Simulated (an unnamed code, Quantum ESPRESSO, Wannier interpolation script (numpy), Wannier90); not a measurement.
# TiRh: intrinsic spin Hall effect, part 2 of 2

How well does TiRh turn a charge current into a spin current?

Quantum ESPRESSO and Wannier90; PBE, plane waves, spinors with spin–orbit coupling; Wannier interpolation.

So far. Step 2 (SCF on spinors): The run, held to time reversal, converged; its Fermi energy lies at 18.67 eV on this program's zero.

## Step 7: Check of the interpolation

Level of this step: PBE plane-wave DFT on spinors with spin-orbit coupling, PseudoDojo norm-conserving fully relativistic potentials; Wannier interpolation (Wannier90).

Before any sum the model is held against the path.

w.win

```
(the same file with)
geninterp = true
```

The run is started by

```
$ OMP_NUM_THREADS=1 postw90.x w > geninterp.out
```

Log:

```text
[excerpt: banners, tables of k-points and intermediate centres left out]
                                    SYSTEM
                                    ------
                              Lattice Vectors (Ang)
                    a_1     2.988000   0.000000   0.000000
                    a_2     0.000000   2.988000   0.000000
                    a_3     0.000000   0.000000   3.350000
                   Unit Cell Volume:      29.90928  (Ang^3)
                        Reciprocal-Space Vectors (Ang^-1)
                    b_1     2.102806   0.000000   0.000000
                    b_2     0.000000   2.102806   0.000000
                    b_3     0.000000   0.000000   1.875578
 *----------------------------------------------------------------------------*
 |   Site       Fractional Coordinate          Cartesian Coordinate (Ang)     |
 +----------------------------------------------------------------------------+
 | ti   1   0.50000   0.50000   0.50000   |    1.49400   1.49400   1.67500    |
 | rh   1   0.00000   0.00000   0.00000   |    0.00000   0.00000   0.00000    |
 *----------------------------------------------------------------------------*
 *-------------------------------- POSTW90 -----------------------------------*
 |  Number of Wannier Functions               :                36             |
 |  Number of electrons per state             :                 1             |
 |  Scissor shift applied to conduction bands :             0.000             |
 |  Number of valence bands                   :       not defined             |
 |  Fermi energy (eV)                         :             0.000             |
 |  Output verbosity (1=low, 5=high)          :                 1             |
 |  Timing Level (1=low, 5=high)              :                 1             |
[... cut ...]
 *----------------------------------------------------------------------------*
 *----------------------------------------------------------------------------*
 *------------------------Generic Band Interpolation--------------------------*
 |  Compute Properties at given k-points      :                 T             |
 |  Calculate band gradients                  :                 F             |
 |  Write data into a single file             :                 T             |
 *----------------------------------------------------------------------------*
 *---------------------------------- K-MESH ----------------------------------*
 +----------------------------------------------------------------------------+
 |                    Distance to Nearest-Neighbour Shells                    |
 |                    ------------------------------------                    |
 |          Shell             Distance (Ang^-1)          Multiplicity         |
 |          -----             -----------------          ------------         |
 +----------------------------------------------------------------------------+
 | The b-vectors are chosen automatically                                     |
 | The following shells are used:                       1,  2                 |
 +----------------------------------------------------------------------------+
 |                        Shell   # Nearest-Neighbours                        |
 |                        -----   --------------------                        |
 |                          1               4                                 |
 |                          2               2                                 |
 +----------------------------------------------------------------------------+
 | Completeness relation is fully satisfied [Eq. (B1), PRB 56, 12847 (1997)]  |
 +----------------------------------------------------------------------------+
 |                  b_k Vectors (Ang^-1) and Weights (Ang^2)                  |
 |                  ----------------------------------------                  |
 |            No.         b_k(x)      b_k(y)      b_k(z)        w_b           |
 |            ---        --------------------------------     --------        |
 +----------------------------------------------------------------------------+
 |                           b_k Directions (Ang^-1)                          |
 |                           -----------------------                          |
 |            No.           x           y           z                         |
 |            ---        --------------------------------                     |
 +----------------------------------------------------------------------------+
 Reading restart information from file w.chk :
 written on   at 19:49:10 ... done
 *---------------------------------------------------------------------------*
 |                      Generic Band Interpolation routines                  |
 *---------------------------------------------------------------------------*
 |                                All done.                                  |
 *---------------------------------------------------------------------------*
 *===========================================================================*
 *===========================================================================*
 All done: postw90 exiting
```

Hardware: 1 MPI rank of Arm Neoverse V1, shared host.

Wannier model against the run's bands. The electronic bands at the labelled points (eV, zero at the Fermi level; # counts the bands kept):

```
  point     #9    #10    #11    #12    #13    #14    #15    #16
      Γ  -2.42  -2.42  -1.78  -1.78   0.30   0.30   1.19   1.19
halfway  -2.22  -2.22  -2.05  -2.05   0.04   0.04   0.83   0.83
      X  -2.46  -2.46  -1.70  -1.70  -0.95  -0.95  -0.23  -0.23
halfway  -2.83  -2.83  -0.96  -0.96   0.38   0.38   0.75   0.75
      M  -0.46  -0.46   0.63   0.63   1.27   1.27   1.48   1.48
halfway  -2.66  -2.66  -2.40  -2.40   0.68   0.68   0.81   0.81
      Γ  -2.42  -2.42  -1.78  -1.78   0.30   0.30   1.19   1.19
halfway  -2.35  -2.35  -1.59  -1.59  -0.41  -0.41   0.90   0.90
      Z  -2.23  -2.23  -1.37  -1.37  -1.27  -1.27  -0.48  -0.48
halfway  -2.54  -2.54  -1.56  -1.56  -0.98  -0.98   0.09   0.09
      R  -1.36  -1.36   0.08   0.08   0.47   0.47   0.66   0.66
```

The same for DFT:

```
point     #9    #10    #11    #12    #13    #14    #15    #16
    Γ  -2.42  -2.42  -1.78  -1.78   0.30   0.30   1.19   1.19
    X  -2.46  -2.46  -1.70  -1.70  -0.95  -0.95  -0.22  -0.22
    M  -0.46  -0.46   0.63   0.63   1.25   1.25   1.45   1.45
    Γ  -2.42  -2.42  -1.78  -1.78   0.30   0.30   1.19   1.19
    Z  -2.23  -2.23  -1.37  -1.37  -1.27  -1.27  -0.48  -0.48
    R  -1.36  -1.36   0.07   0.07   0.42   0.42   0.61   0.61
```

This step gave:

```yaml
miss_along_the_path_near_the_fermi_energy_r_m_s: 0.018 eV
miss_along_the_path_near_the_fermi_energy_largest: 0.0874 eV
```

## Step 8: Berry-phase sums

The spin Berry curvature peaks sharply where spin–orbit coupling splits states near the Fermi energy, so the sum is repeated on finer meshes, and a temperature smooths the occupation step.

A script takes Wannier90's subspace and gauge as they are, with no iterations of its own, and reads the exact spin matrices. Pairs of states closer than 0.02 eV are damped in the spin and orbital sums (the key broadening serves the optics alone). Meshes are rounded to multiples of the Wannier mesh, and the results are averaged over the point group, which imposes its zeros and equalities. 

berry.in

```
seed = w
model = wannier90
reduce_mesh = true
fermi_energy = 18.66722
temperature = 300
threads = 2
electrons = 13
meshes = 20 20 16  40 40 32  60 60 48
outer_window = 11.0 62.54
frozen_window = 11.0 21.67
broadening = 0.05
```

The run is started by

```
$ python berry.py berry.in
```

Log:

```text
Wannier interpolation of Berry-phase quantities

 bands 74, functions 36, k-points 100 (5 5 4), neighbours 6
 states in the outer window: 68 to 72; frozen: 20 to 24
 subspace: Omega_I = 27.0786 A^2 [...]; least singular value of the projections 1.26e-01; [...]; share on the trial orbitals 0.9916
 total spread 46.6414 A^2
   n      centre (A)                     spread (A^2)
   1    1.4940    1.4940    1.6750     2.0105
   2    1.4940    1.4940    1.6750     2.0105
   3    1.4940    1.4940    1.6750     2.0548
   4    1.4940    1.4940    1.6750     2.0548
   5    1.4940    1.4940    1.6750     1.9438
   6    1.4940    1.4940    1.6750     1.9438
[...]
sums are averaged over 32 operations of the point group (16 with time reversal)
 Fermi level of the model for 13 electrons at 300 K: 18.6593 eV (-8 meV from the typed one)
 model ready after 19 s

 anomalous Hall conductivity at the Fermi level (S/cm)
   mesh            T = 0: yz          zx          xy    |  T: yz          zx          xy       seconds   points summed
   20   20   16          0.0         0.0         0.0  |         0.0         0.0         0.0       9.7      6400
   40   40   32          0.0         0.0         0.0  |         0.0         0.0         0.0      11.4      7500
   60   60   48          0.0         0.0         0.0  |         0.0         0.0         0.0      29.2     19600
 mesh 20 20 16: spin Hall z:xy x:yz y:zx     107.4      88.5     142.5; orbital    3654.6    3635.2    3720.8; Nernst   0.000   0.000   0.000
 mesh 40 40 32: spin Hall z:xy x:yz y:zx     156.2     145.0     191.4; orbital    3728.3    3654.8    3616.5; Nernst   0.000   0.000   0.000
 mesh 60 60 48: spin Hall z:xy x:yz y:zx     136.7     122.5     161.6; orbital    3624.9    3653.4    3588.5; Nernst   0.000   0.000   0.000
 largest part removed by the averaging on the shifted mesh 20 20 16 (noise of model and mesh): ahc 0, shc 117, ohc 723

 at the Fermi level, T = 300 K: states below 12.999, density of states 2.804 /eV a cell
[...]
plasma energies xx yy zz (eV):    5.308    5.308    6.435
[...]
spin Hall conductivity ((hbar/e) S/cm); rows current, columns field
   x         0.0        0.0        0.0
             0.0        0.0      122.5
             0.0     -161.6        0.0
   y         0.0        0.0     -122.5
             0.0        0.0        0.0
           161.6        0.0        0.0
   z         0.0      136.7        0.0
          -136.7        0.0        0.0
             0.0        0.0        0.0
 orbital (atom-centred) Hall conductivity ((hbar/e) S/cm); rows current, columns field
   x         0.0        0.0        0.0
             0.0        0.0     3653.4
             0.0    -3588.5        0.0
   y         0.0        0.0    -3653.4
             0.0        0.0        0.0
          3588.5        0.0        0.0
   z         0.0     3624.9        0.0
         -3624.9        0.0        0.0
             0.0        0.0        0.0
[...]
done after 70 s
```

The job ended after 70 s (2 threads; peak memory 0.45 GiB; 2.3 min of CPU time).

The model follows the run's bands within 1.5 eV of the Fermi energy to 18 meV r.m.s. and 87 meV at worst, inside the 50 and 400 meV that were set as limits.

On the meshes from coarse to fine the spin Hall component z:xy at 300 K reads 107, 156 and 137 (hbar/e) S/cm. The last step changes it by about 14 %, so the sum is not converged.

T = 300 K, mesh [60, 60, 48]. Spin Hall conductivity against shift of the Fermi energy, zero at the neutral filling; values in (hbar/e) S/cm:

```
shift of the Fermi energy (eV)  z:xy   x:yz   y:zx
                         -1.50  -4.5    118    122
                         -1.35    12    142    147
                         -1.20  13.2    258    266
                         -1.05  24.3    506    510
                         -0.95  18.2    350    353
                         -0.80  26.4    115    117
                         -0.65  88.9    165    161
                         -0.50  97.6    144    143
                         -0.35  69.6    110    123
                         -0.20  46.5   90.3    114
                         -0.05  87.9    107    137
                          0.00   137    122    162
                          0.05   214   80.3    132
                          0.20  67.9   -146    -99
                          0.35   197    -46   -8.2
                          0.50   299   -8.3   27.6
                          0.65   344    122    126
                          0.80   507  -95.6  -40.6
                          0.95   224     -1   31.2
                          1.05   142    188    206
                          1.20  58.3    184    232
                          1.35   114   53.5   69.3
                          1.50   113    112    114
```

## Step 9: Spin Hall conductivity by postw90

postw90 gives one component by its own formula, as a check of size and sign.

w.win

```
(the same file with)
berry = true
berry_task = shc
shc_method = qiao
berry_kmesh = 15 15 12
shc_alpha = 1
shc_beta = 2
shc_gamma = 3
kubo_adpt_smr = false
kubo_smr_fixed_en_width = 0.05
fermi_energy_min = 17.6672
fermi_energy_max = 19.6672
fermi_energy_step = 0.1
```

The run is started by

```
$ OMP_NUM_THREADS=1 mpirun -n 2 postw90.x w > shc.out
```

Log:

```text
[excerpt: banners, tables of k-points and intermediate centres left out]
                                    SYSTEM
                                    ------
                              Lattice Vectors (Ang)
                    a_1     2.988000   0.000000   0.000000
                    a_2     0.000000   2.988000   0.000000
                    a_3     0.000000   0.000000   3.350000
                   Unit Cell Volume:      29.90928  (Ang^3)
                        Reciprocal-Space Vectors (Ang^-1)
                    b_1     2.102806   0.000000   0.000000
                    b_2     0.000000   2.102806   0.000000
                    b_3     0.000000   0.000000   1.875578
 *----------------------------------------------------------------------------*
 |   Site       Fractional Coordinate          Cartesian Coordinate (Ang)     |
 +----------------------------------------------------------------------------+
 | ti   1   0.50000   0.50000   0.50000   |    1.49400   1.49400   1.67500    |
 | rh   1   0.00000   0.00000   0.00000   |    0.00000   0.00000   0.00000    |
 *----------------------------------------------------------------------------*
 *-------------------------------- POSTW90 -----------------------------------*
 |  Number of Wannier Functions               :                36             |
 |  Number of electrons per state             :                 1             |
 |  Scissor shift applied to conduction bands :             0.000             |
 |  Number of valence bands                   :       not defined             |
 |  Fermi energy     :      21 steps from   17.667 to   19.667 eV             |
 |  Output verbosity (1=low, 5=high)          :                 1             |
 |  Timing Level (1=low, 5=high)              :                 1             |
[... cut ...]
 +----------------------------------------------------------------------------+
 | Completeness relation is fully satisfied [Eq. (B1), PRB 56, 12847 (1997)]  |
 +----------------------------------------------------------------------------+
 |                  b_k Vectors (Ang^-1) and Weights (Ang^2)                  |
 |                  ----------------------------------------                  |
 |            No.         b_k(x)      b_k(y)      b_k(z)        w_b           |
 |            ---        --------------------------------     --------        |
 +----------------------------------------------------------------------------+
 |                           b_k Directions (Ang^-1)                          |
 |                           -----------------------                          |
 |            No.           x           y           z                         |
 |            ---        --------------------------------                     |
 +----------------------------------------------------------------------------+
 Reading restart information from file w.chk :
 written on   at 19:49:10 ... done
 Reading overlaps from w.mmn in get_AA_R
 Reading spin matrices from w.spn in get_SS_R : Created
 Reading spin matrices from w.spn in get_SHC_R : Created
 Reading overlaps from w.mmn in get_SHC_R
 Properties calculated in module  b e r r y
   * Spin Hall Conductivity
     Qiao's SHC (Phys.Rev.B 98.214402)
     Fermi energy scan
 Calculation started
   k-points       wall      diff
 Interpolation grid: 15 15 12
 Using fixed smearing
       fixed smearing width    0.050 eV
 Output data files related to Spin Hall conductivity:
   * w-shc-fermiscan.dat
 All done: postw90 exiting
```

T = 0 K, mesh [15, 15, 12]. The spin Hall conductivity, z:xy by shift of the Fermi energy, zero at the Fermi energy typed for the model:

```
shift of the Fermi energy (eV)  spin Hall conductivity, z:xy ((hbar/e) S/cm)
                        -1.000                                           196
                        -0.900                                           -27
                        -0.800                                           -22
                        -0.700                                          35.5
                        -0.600                                          65.5
                        -0.500                                          82.3
                        -0.400                                          86.3
                        -0.300                                          70.8
                        -0.200                                          59.7
                        -0.100                                          99.2
                         0.000                                           158
                         0.100                                           -13
                         0.200                                            49
                         0.300                                           260
                         0.400                                           284
                         0.500                                           172
                         0.600                                           216
                         0.700                                           314
                         0.800                                           430
                         0.900                                          -282
                         1.000                                          -112
```

The scan is centred on the Fermi energy typed for the model. At zero temperature and on this coarse mesh it is a rough check: at zero shift it gives 158, and the dense sum at 300 K gave 137 for this component. The two also damp close pairs of states differently (0.05 and 0.02 eV), which matters where spin–orbit splittings are that small.

## Step 10: Outcome

- spin Hall conductivity z:xy (spin:current,field) at 300 K: 137 (hbar/e) S/cm
- Wannier functions: 36, miss along the path 18 meV r.m.s. near the Fermi energy

In words: The spin Hall conductivity z:xy is 137 (hbar/e) S/cm (in doubt, see below). Within ±1.0 eV this spin Hall component is largest in size, about 507, with the Fermi energy shifted by 0.80 eV; away from zero shift the mesh wasn't checked. In doubt: the spin Hall value (not converged in the mesh; on the coarsest mesh the averaging over the point group removed a part that isn't small against it). Only the intrinsic part is computed; wherever there are carriers, scattering adds side-jump and skew parts of either sign.

[Logs and program files are shortened in this print: banners, set-up blocks, solver, clock and traceback lines can be left out without a mark of their own.]

[Logs are printed without paths, hosts, clocks, repeated set-up lines and the standing remarks that a program may print on its own settings, such as how far it seeks lower states.]

[Hosts, paths, dates, database ids (printed as entryN), source tags and the programs' standing remarks are cut or masked in the printed files.]

[Where a cell is said to come from a database of computed structures, the database is the Materials Project.]

[Lattice constants of own cells that a recipe calls measured were typed without a cited source.]

[This study's Quantum ESPRESSO runs used version 7.5.]
